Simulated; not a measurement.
# The vacancy V_S in ZnS (F-43m) at charge +2

Aim: the structure, spin and electronic states of V_S in ZnS (F-43m) with charge +2. The model is a cell of 54 host atoms with 1 S taken out.

Method: plane-wave PAW DFT, r2SCAN; relaxation and single points of a defect supercell at fixed charge in a uniform background.

## 1. Starting point

The cell holds 53 atoms: 27 Zn and 26 S. Its edges and angles: a = 11.435 Å, b = 11.435 Å, c = 11.435 Å, α = 60.0°, β = 60.0°, γ = 60.0°. It derives from ZnS (space group F-43m). Nearest the centre at fractional (0.250, 0.583, 0.583): Zn34 at 2.33 Å, Zn16 at 2.33 Å, Zn28 at 2.33 Å, Zn32 at 2.33 Å, S15 at 3.81 Å, S11 at 3.81 Å, S51 at 3.81 Å, S6 at 3.81 Å. The cell carries charge +2.

Screening for the image-charge correction: ε∞ = 6.09, ε0 = 9.21, computed on the host (DFPT, PBEsol, on the r2SCAN cell), and a cell off the functional's own equilibrium shifts the ionic part.

The cell's shortest repeat is 11.4 Å.

## 2. Geometry, r2SCAN

Each atom starts 0.05 Å or so off its site in a random direction: a symmetric start keeps its symmetry, and would miss off-centre moves and Jahn–Teller distortions. Forces are taken at one point at (¼, ¼, ¼). The cell holds 2 electrons fewer than the neutral one, with a uniform background that keeps it neutral on the whole.

File qp2.relax/input.yaml:

```yaml
crystal:
  lattice:
    - [0.0, 8.08548368, 8.08548368]
    - [8.08548368, 0.0, 8.08548368]
    - [8.08548368, 8.08548368, 0.0]
  atoms:
    - { symbol: Zn, position: [0.0, 0.0, 0.0] }
    - { symbol: S, position: [0.25, 0.25, 0.25] }
    - { symbol: Zn, position: [0.0, 0.0, 0.33333333] }
    - { symbol: S, position: [0.25, 0.25, 0.58333333] }
    - { symbol: Zn, position: [0.0, 0.0, 0.66666667] }
    - { symbol: S, position: [0.25, 0.25, 0.91666667] }
    - { symbol: Zn, position: [0.0, 0.33333333, 0.0] }
    - { symbol: S, position: [0.25, 0.58333333, 0.25] }
    - { symbol: Zn, position: [0.0, 0.33333333, 0.33333333] }
    - { symbol: Zn, position: [0.0, 0.33333333, 0.66666667] }
    - { symbol: S, position: [0.25, 0.58333333, 0.91666667] }
    - { symbol: Zn, position: [0.0, 0.66666667, 0.0] }
    - { symbol: S, position: [0.25, 0.91666667, 0.25] }
    - { symbol: Zn, position: [0.0, 0.66666667, 0.33333333] }
    - { symbol: S, position: [0.25, 0.91666667, 0.58333333] }
    - { symbol: Zn, position: [0.0, 0.66666667, 0.66666667] }
    - { symbol: S, position: [0.25, 0.91666667, 0.91666667] }
    - { symbol: Zn, position: [0.33333333, 0.0, 0.0] }
    - { symbol: S, position: [0.58333333, 0.25, 0.25] }
    - { symbol: Zn, position: [0.33333333, 0.0, 0.33333333] }
    - { symbol: S, position: [0.58333333, 0.25, 0.58333333] }
    - { symbol: Zn, position: [0.33333333, 0.0, 0.66666667] }
    - { symbol: S, position: [0.58333333, 0.25, 0.91666667] }
    - { symbol: Zn, position: [0.33333333, 0.33333333, 0.0] }
    - { symbol: S, position: [0.58333333, 0.58333333, 0.25] }
    - { symbol: Zn, position: [0.33333333, 0.33333333, 0.33333333] }
    - { symbol: S, position: [0.58333333, 0.58333333, 0.58333333] }
    - { symbol: Zn, position: [0.33333333, 0.33333333, 0.66666667] }
    - { symbol: S, position: [0.58333333, 0.58333333, 0.91666667] }
    - { symbol: Zn, position: [0.33333333, 0.66666667, 0.0] }
    - { symbol: S, position: [0.58333333, 0.91666667, 0.25] }
    - { symbol: Zn, position: [0.33333333, 0.66666667, 0.33333333] }
    - { symbol: S, position: [0.58333333, 0.91666667, 0.58333333] }
    - { symbol: Zn, position: [0.33333333, 0.66666667, 0.66666667] }
    - { symbol: S, position: [0.58333333, 0.91666667, 0.91666667] }
    - { symbol: Zn, position: [0.66666667, 0.0, 0.0] }
    - { symbol: S, position: [0.91666667, 0.25, 0.25] }
    - { symbol: Zn, position: [0.66666667, 0.0, 0.33333333] }
    - { symbol: S, position: [0.91666667, 0.25, 0.58333333] }
    - { symbol: Zn, position: [0.66666667, 0.0, 0.66666667] }
    - { symbol: S, position: [0.91666667, 0.25, 0.91666667] }
    - { symbol: Zn, position: [0.66666667, 0.33333333, 0.0] }
    - { symbol: S, position: [0.91666667, 0.58333333, 0.25] }
    - { symbol: Zn, position: [0.66666667, 0.33333333, 0.33333333] }
    - { symbol: S, position: [0.91666667, 0.58333333, 0.58333333] }
    - { symbol: Zn, position: [0.66666667, 0.33333333, 0.66666667] }
    - { symbol: S, position: [0.91666667, 0.58333333, 0.91666667] }
    - { symbol: Zn, position: [0.66666667, 0.66666667, 0.0] }
    - { symbol: S, position: [0.91666667, 0.91666667, 0.25] }
    - { symbol: Zn, position: [0.66666667, 0.66666667, 0.33333333] }
    - { symbol: S, position: [0.91666667, 0.91666667, 0.58333333] }
    - { symbol: Zn, position: [0.66666667, 0.66666667, 0.66666667] }
    - { symbol: S, position: [0.91666667, 0.91666667, 0.91666667] }
  host:
    repeats: [3, 3, 3]
    atoms:
      - { symbol: Zn, position: [0.0, 0.0, 0.0] }
      - { symbol: S, position: [0.75, 0.75, 0.75] }
total_charge: 2
basis:
  ecutwfc: 500
  xc_grid: 2
hamiltonian:
  xc: r2scan
  pseudopotentials: { kind: paw, paw: { folder: soft_1 } }
kpoints:
  mp_grid: { grid: [1, 1, 1], shift: [0.25, 0.25, 0.25] }
scf:
  occupations: { method: fixed }
  max_iter: 60
output:
  forces: true
  charged_corrections:
    epsilon: 6.09
    static_epsilon: 9.21
    defect_position: [0.25, 0.583333, 0.583333]
relax:
  f_tol: 0.02
  max_steps: 80
  random_displacement: { amplitude: 0.05, seed: 299 }
checkpoint:
  write: "../qp2.relax.run"
  compress: false
  write_wavefunctions: true
  write_every: 100000
```

Launch:

```sh
$ dft run input.yaml --threads 8 --pin off --max-ram 15073MiB --backend cpu --events-out ev --progress --plain --runs-dir out
```

Numbers of over 12 decimals in the logs are rounded to 6 here.

Log:

```text
[... repeated set-up lines and file paths are left out, and long positions are rounded to six places ...]
Engine: dft, aarch64-unknown-linux-gnu
Pseudopotentials: kind: paw
Pseudopotential: Zn, paw, valence charge 12, recommended cutoff 500 eV (meta_gga), soft_1/Zn.paw
Pseudopotential: S, paw, valence charge 6, recommended cutoff 500 eV (meta_gga), soft_1/S.paw
Functional definition: r2SCAN
  parameter k0 = 0.174
  parameter k1 = 0.065
  parameter a1 = 4.9479
  exchange = r2scan_x(k0 = k0, k1 = k1, a1 = a1)
  correlation = r2scan_c
Crystal: 53 atoms, lattice volume = 1057.178 Å³
Basis set: ecut = 500 eV, 26813 PW (Γ), exchange–correlation on 180×180×180 points (8 copies of the dense FFT grid, shifted against one another)
Bands: 292, of which v1, the nominal top of the filled ones, is band 239 counted from 1 (238 counted from 0)
Symmetry: 1 space group operations
k-points: 1
Non-local potential: Zn, projectors of the file, l = 0: 2, l = 1: 2, l = 2: 3, l = 3: 1
Non-local potential: S, projectors of the file, l = 0: 2, l = 1: 2, l = 2: 1
PAW form: soft (Blöchl's): semilocal exchange-correlation on the pseudo side does not see the compensation charge
PAW frozen core: Zn, regenerated for the run's functional (the file was generated under x = pbe(κ = 0.804, μ = 0.219515), c = pbe(β = 0.066725))
PAW frozen core: S, regenerated for the run's functional (the file was generated under x = pbe(κ = 0.804, μ = 0.219515), c = pbe(β = 0.066725))
PAW one-centre angular grid: Zn, 590 points (default); XC on 160 Gauss nodes
PAW one-centre angular grid: S, 302 points (default); XC on 160 Gauss nodes
Initial density: superposition of atomic densities (chi_scale 0.1, normalization cell, long waves kept (reshape's long-wave potential 0.16 eV rms))
Initial wavefunctions: pseudopotential atomic-orbital guess
Functional: x = r2scan, c = r2scan; τ floored in thin density (d = 2e-4 eV/Å³)
SCF iter   1: F=—  HF=-113408.161374 eV  |F-HF|=—  |Δ(HF+E_count)|=         —  Δρ=6.96e-2  dr2=2.88e1  dr2_τ=3.83e-1  ethr=3.10e-3  ⟨swp⟩=5.0  Hψ=1068  notcnv=0  defer=48
preconditioner: auto → Resta (q_TF=auto, 2.390 Å⁻¹)  ε∞=5.3  [insulator: Δε(μ)=1.226 eV  Ē_g=12.052 eV  n_scr=258 (ndim 8)  ℏωp=25.0 eV  f_vac=0.002  ε∞_Penn≈5.3]
SCF iter   2: F=—  HF=-113402.393673 eV  |F-HF|=—  |Δ(HF+E_count)|=    5.77e0  Δρ=1.87e-2  dr2=3.70e0  dr2_τ=6.76e-2  ethr=3.10e-3  ⟨swp⟩=2.0  Hψ=537  notcnv=0  defer=49
SCF iter   3: F=—  HF=-113402.186500 eV  |F-HF|=—  |Δ(HF+E_count)|=   2.07e-1  Δρ=1.40e-2  dr2=1.76e0  dr2_τ=1.30e-2  ethr=7.75e-4  ⟨swp⟩=3.0  Hψ=537  notcnv=0  defer=51
SCF iter   4: F=—  HF=-113402.193670 eV  |F-HF|=—  |Δ(HF+E_count)|=   7.17e-3  Δρ=5.13e-3  dr2=1.71e-1  dr2_τ=1.64e-3  ethr=3.68e-4  ⟨swp⟩=3.0  Hψ=461  notcnv=0  defer=51
SCF iter   5: F=—  HF=-113402.236145 eV  |F-HF|=—  |Δ(HF+E_count)|=   4.25e-2  Δρ=2.07e-3  dr2=2.83e-2  dr2_τ=2.83e-4  ethr=3.58e-5  ⟨swp⟩=3.0  Hψ=515  notcnv=0  defer=51
SCF iter   6: F=—  HF=-113402.229870 eV  |F-HF|=—  |Δ(HF+E_count)|=   6.28e-3  Δρ=9.92e-4  dr2=5.95e-3  dr2_τ=4.88e-5  ethr=5.92e-6  ⟨swp⟩=3.0  Hψ=460  notcnv=0  defer=51
SCF iter   7: F=—  HF=-113402.231287 eV  |F-HF|=—  |Δ(HF+E_count)|=   1.42e-3  Δρ=2.32e-4  dr2=4.79e-4  dr2_τ=1.07e-5  ethr=1.25e-6  ⟨swp⟩=2.0  Hψ=459  notcnv=0  defer=51
SCF iter   8: F=—  HF=-113402.231438 eV  |F-HF|=—  |Δ(HF+E_count)|=   1.51e-4  Δρ=7.55e-5  dr2=6.30e-5  dr2_τ=1.19e-6  ethr=1.00e-7  ⟨swp⟩=3.0  Hψ=459  notcnv=0  defer=51
SCF iter   9: F=—  HF=-113402.231447 eV  |F-HF|=—  |Δ(HF+E_count)|=   9.19e-6  Δρ=5.38e-5  dr2=1.77e-5  dr2_τ=2.54e-7  ethr=2.09e-9  ⟨swp⟩=6.0  Hψ=1238  notcnv=0
SCF iter  10: F=-113402.231440 eV  HF=-113402.231441 eV  |F-HF|=1.18e-6  |Δ(HF+E_count)|=   5.71e-6  Δρ=1.97e-5  dr2=2.81e-6  dr2_τ=5.86e-8  ethr=2.09e-9  ⟨swp⟩=5.0  Hψ=1007  notcnv=0
SCF 1 converged in 10 iterations: F = -113402.231440 eV  dr2 = 2.81e-6
  greatest PAW one-centre occupation: 0.984 electrons in one spin orbital (limit 2), on the Zn atom at site 15 (counted from 0), in its partial waves of l = 2
relax step   1: F+E_penalty+E_count = -113402.23144010 eV  Δ(F+E_penalty+E_count) = +0.000e0 eV  max|allowed force component| = 1.249e0 eV/Å  Δτ_max = 0.0000 Å  (10 SCF iters, dr2 threshold 1.00e-5 eV, accepted)
[... the SCF cycles and remarks between the steps are left out from here to the last step ...]
relax step   2: F+E_penalty+E_count = -113403.69673306 eV  Δ(F+E_penalty+E_count) = -1.465e0 eV  max|allowed force component| = 8.954e-1 eV/Å  Δτ_max = 0.1949 Å  (7 SCF iters, dr2 threshold 9.74e-5 eV, accepted)
relax step   3: F+E_penalty+E_count = -113404.56831079 eV  Δ(F+E_penalty+E_count) = -8.716e-1 eV  max|allowed force component| = 3.342e-1 eV/Å  Δτ_max = 0.1994 Å  (7 SCF iters, dr2 threshold 5.01e-5 eV, accepted)
relax step   4: F+E_penalty+E_count = -113404.78793379 eV  Δ(F+E_penalty+E_count) = -2.196e-1 eV  max|allowed force component| = 6.598e-2 eV/Å  Δτ_max = 0.1725 Å  (8 SCF iters, dr2 threshold 1.56e-5 eV, accepted)
relax step   5: F+E_penalty+E_count = -113404.79251664 eV  Δ(F+E_penalty+E_count) = -4.583e-3 eV  max|allowed force component| = 3.411e-2 eV/Å  Δτ_max = 0.0261 Å  (9 SCF iters, accepted)
relax step   6: F+E_penalty+E_count = -113404.78982951 eV  Δ(F+E_penalty+E_count) = +2.687e-3 eV  max|allowed force component| = 5.877e-2 eV/Å  Δτ_max = 0.0103 Å  (7 SCF iters, rejected (line search))
SCF iter   1: F=—  HF=-113404.788620 eV  |F-HF|=—  |Δ(HF+E_count)|=         —  Δρ=5.67e-4  dr2=1.96e-3  dr2_τ=5.89e-3  ethr=4.89e-6  ⟨swp⟩=6.0  Hψ=724  notcnv=0  defer=51
SCF iter   2: F=—  HF=-113404.792868 eV  |F-HF|=—  |Δ(HF+E_count)|=   4.25e-3  Δρ=2.87e-4  dr2=4.13e-4  dr2_τ=1.04e-5  ethr=4.10e-7  ⟨swp⟩=2.0  Hψ=560  notcnv=0  defer=51
SCF iter   3: F=—  HF=-113404.792888 eV  |F-HF|=—  |Δ(HF+E_count)|=   1.98e-5  Δρ=7.30e-5  dr2=3.48e-5  dr2_τ=1.31e-6  ethr=8.63e-8  ⟨swp⟩=3.0  Hψ=515  notcnv=0  defer=51
SCF iter   4: F=—  HF=-113404.793542 eV  |F-HF|=—  |Δ(HF+E_count)|=   6.54e-4  Δρ=3.36e-5  dr2=7.10e-6  dr2_τ=8.86e-8  ethr=7.28e-9  ⟨swp⟩=2.0  Hψ=459  notcnv=0  defer=46
SCF iter   5: F=—  HF=-113404.793540 eV  |F-HF|=—  |Δ(HF+E_count)|=   2.01e-6  Δρ=1.14e-5  dr2=1.18e-6  dr2_τ=1.86e-8  ethr=1.49e-9  ⟨swp⟩=2.0  Hψ=459  notcnv=0  defer=46
SCF iter   6: F=-113404.793541 eV  HF=-113404.793541 eV  |F-HF|=2.70e-8  |Δ(HF+E_count)|=   8.85e-7  Δρ=2.06e-6  dr2=4.19e-8  dr2_τ=1.21e-9  ethr=2.09e-11  ⟨swp⟩=3.0  Hψ=1259  notcnv=0
SCF 7 converged in 6 iterations: F = -113404.793541 eV  dr2 = 4.19e-8
relax step   7: F+E_penalty+E_count = -113404.79354101 eV  Δ(F+E_penalty+E_count) = -1.024e-3 eV  max|allowed force component| = 3.538e-3 eV/Å  Δτ_max = 0.0051 Å  (6 SCF iters, accepted)
NSCF: frozen V_eff on 1 k-points
the band table was solved once a step of the walk had ended and its energy, with any forces and stress, was formed, with the checks that follow a solve (1291 applications of the Hamiltonian). They found nothing against the state; [...]
iter 1 solved again at ethr=8.78e-12 eV; its pass at ethr=3.10e-3 eV (dr2=4.20e-8 eV) is discarded
SCF iter   1: F=—  HF=-113404.793541 eV  |F-HF|=—  |Δ(HF+E_count)|=         —  Δρ=2.06e-6  dr2=4.18e-8  dr2_τ=1.21e-9  ethr=8.78e-12  ⟨swp⟩=1.0  Hψ=811  notcnv=0
SCF iter   2: F=-113404.793541 eV  HF=-113404.793541 eV  |F-HF|=1.70e-8  |Δ(HF+E_count)|=   1.85e-8  Δρ=1.15e-6  dr2=1.70e-8  dr2_τ=2.39e-10  ethr=8.74e-12  ⟨swp⟩=3.0  Hψ=773  notcnv=0
SCF 8 converged in 2 iterations: F = -113404.793541 eV  dr2 = 1.70e-8
NSCF: frozen V_eff on 1 k-points
the band table was solved once a step of the walk had ended and its energy, with any forces and stress, was formed, with the checks that follow a solve (894 applications of the Hamiltonian). They found nothing against the state; [...]
SCF converged after 2 iterations
Free energy (F): -113404.793541 eV
Harris-Foulkes:  -113404.793541 eV  (|F-HF|=1.70e-8)
Internal energy: -113404.793541 eV  (E = F + TS)
E sigma→0 (E₀):  -113404.793541 eV
Fermi energy:    5.333763 eV
--- Per-component energies (eV) ---
  E_band       = -138.072029
  E_kinetic    = 6683.795363
  E_local      = -62797.708417  (includes V_loc(G=0)·N_el)
  E_nonlocal   = 23195.560836
  E_hartree    = 24158.771653
  E_xc         = -4056.735071
  E_vxc        = -3681.652741  (∫ρ·V_xc dr)
  E_paw        = -67778.158811  (= ΣΔE_a)
  E_vpaw       = -12034.469949  (= ΣTr[D̂ρ^β])
  E_aug_tail   = 0.001894  (compensation charges beyond the density's cutoff)
  E_vtau       = 178.856980  (kinetic-family band-sum trace: ∫τ·v_τ [+ j·A + Jᵃ·Aᵃ] dr)
  E_ewald      = -32802.536398
  E_core_change = -7.784590  (= ΣΔE_core)
  E_smearing   = -0.000000  (= −TS)
  E_closure    = 0.000000  (closes the sum)
  E_deformation_potential = 23.393125  (in the stress; not in F)
  Σ components = -113404.793541   (vs F -113404.793541, Δ=0.00e0)
--- Forces (eV/Å), atoms counted from 1 ---
  atom   1  Zn    -0.00026718     0.00135236     0.00062449
  atom   2  S      0.00063956     0.00245805    -0.00127431
  [... 8 atoms left out ...]
  atom  11  S     -0.00148864    -0.00020422     0.00254421
  [... 1 atom left out ...]
  atom  13  S      0.00062322    -0.00118183     0.00134703
  [... 1 atom left out ...]
  atom  15  S      0.00194477    -0.00241154     0.00011611
  atom  16  Zn    -0.00014106     0.00245010    -0.00136548
  [... 10 atoms left out ...]
  atom  27  S     -0.00019063     0.00260972    -0.00203021
  atom  28  Zn    -0.00043576     0.00047633    -0.00001431
  [... 3 atoms left out ...]
  atom  32  Zn     0.00023584     0.00101113    -0.00065788
  [... 1 atom left out ...]
  atom  34  Zn     0.00020858     0.00204083    -0.00093993
  [... 12 atoms left out ...]
  atom  47  S     -0.00006945    -0.00355298     0.00095955
  [... 3 atoms left out ...]
  atom  51  S      0.00198106     0.00030681     0.00116755
  [... 2 atoms left out ...]
  max |Σ_I F_I| component: 7.84e-4 eV/Å
--- Charged-cell corrections in eV (Makov–Payne, q = +2.000 e, ε = 9.210) ---
  F (periodic)     = -113404.793541  (uncorrected; the corrections below are reported, never added to it)
  E_corr1          = +0.886569  (monopole, q²α_M/2εL)
  F Makov-Payne    = -113403.906972  (F + E_corr1; no measured alignment; for a localised charge, not one spread in a band: unchecked)
  no potential alignment in this run, which stands beside a crystal: run the host's input off dft write-host-input, and read the two finished runs by dft place-levels (neither reads a slab, a wire or a sheet, whose cell leaves a vacuum)
--- Band table (eV) ---
  k-point 0: bands = ["-8.2720", "-7.9112", "-7.7623", "-7.7619", [... 284 left out ...] "12.5495", "12.5500", "12.7596", "12.7600"]
--- Relaxed structure (7 steps of the walk, 6 accepted, 0 SCFs on fresh bases) ---
  F+E_penalty+E_count = -113404.79354101 eV   max|allowed force component| = 3.538e-3 eV/Å
  atoms:
    - { symbol: Zn, position: [0.000329, 0.000146, -0.000392] }
    - { symbol: S, position: [0.249769, 0.250448, 0.249784] }
    [... 8 atoms left out ...]
    - { symbol: S, position: [0.248337, 0.581756, 0.919344] }
    [... 1 atom left out ...]
    - { symbol: S, position: [0.248644, 0.919733, 0.250965] }
    [... 1 atom left out ...]
    - { symbol: S, position: [0.248376, 0.919968, 0.581182] }
    - { symbol: Zn, position: [-0.059175, 0.686602, 0.685866] }
    [... 10 atoms left out ...]
    - { symbol: S, position: [0.586524, 0.581755, 0.581201] }
    - { symbol: Zn, position: [0.353072, 0.274297, 0.685973] }
    [... 3 atoms left out ...]
    - { symbol: Zn, position: [0.353147, 0.686510, 0.273630] }
    [... 1 atom left out ...]
    - { symbol: Zn, position: [0.353287, 0.686754, 0.686093] }
    [... 12 atoms left out ...]
    - { symbol: S, position: [0.918164, 0.582042, 0.919138] }
    [... 3 atoms left out ...]
    - { symbol: S, position: [0.918060, 0.919833, 0.581414] }
    [... 2 atoms left out ...]
```

Run time: 98 s. Hardware: 8 threads of Arm Neoverse V2, shared host; peak memory 2.9 GiB; 12 min of CPU time.

Relaxation path:

```
step  energy less that of the first step (eV)  largest force component (eV/Å)
   1                                   0.0000                          1.2486
   2                                  -1.4653                          0.8954
   3                                  -2.3369                          0.3342
   4                                  -2.5565                          0.0660
   5                                  -2.5611                          0.0341
   6                                  -2.5584                          0.0588
   7                                  -2.5621                          0.0035
```

Relaxation step 6 was tried and not accepted.

The atoms that moved most (Å, from the sites as typed, ahead of the random displacement, the mean shift of all atoms taken out):

```
atom      dx      dy      dz  length
Zn32  -0.322  -0.322   0.317   0.555
Zn16   0.317  -0.323  -0.321   0.554
Zn34   0.320   0.319   0.320   0.554
Zn28  -0.321   0.316  -0.321   0.554
 Zn3  -0.014  -0.050  -0.013   0.054
Zn26  -0.053   0.007   0.007   0.054
Zn10   0.007   0.007  -0.053   0.054
Zn14   0.007  -0.053   0.007   0.053
```

The largest force component ends at 0.0035 eV/Å, within the tolerance of 0.02 eV/Å. The energy fell by 2.56 eV, counted from the randomly displaced start.

Neighbours of the ideal centre at the end:

```
atom  distance (Å)
Zn28         2.885
Zn16         2.887
Zn34         2.889
Zn32         2.891
 S47         3.817
  S6         3.818
  S4         3.820
 S21         3.820
 S45         3.821
 S51         3.822
  S8         3.823
 S13         3.824
 S11         3.824
 S25         3.824
 S27         3.827
 S15         3.828
```

[end of part 1 of 2]

[Logs are printed without paths, hosts, clocks, repeated set-up lines and the standing remarks that a program may print on its own settings, such as how far it seeks lower states.]

[Hosts, paths, dates, database ids (printed as entryN), source tags and the programs' standing remarks are cut or masked in the printed files.]

[A defect's name tells the site on which it was built; relaxed atoms can leave that site.]

[For some hosts the program warned that the k-mesh of the response run may be too coarse for force constants and the static dielectric constant; such warnings are not shown here.]
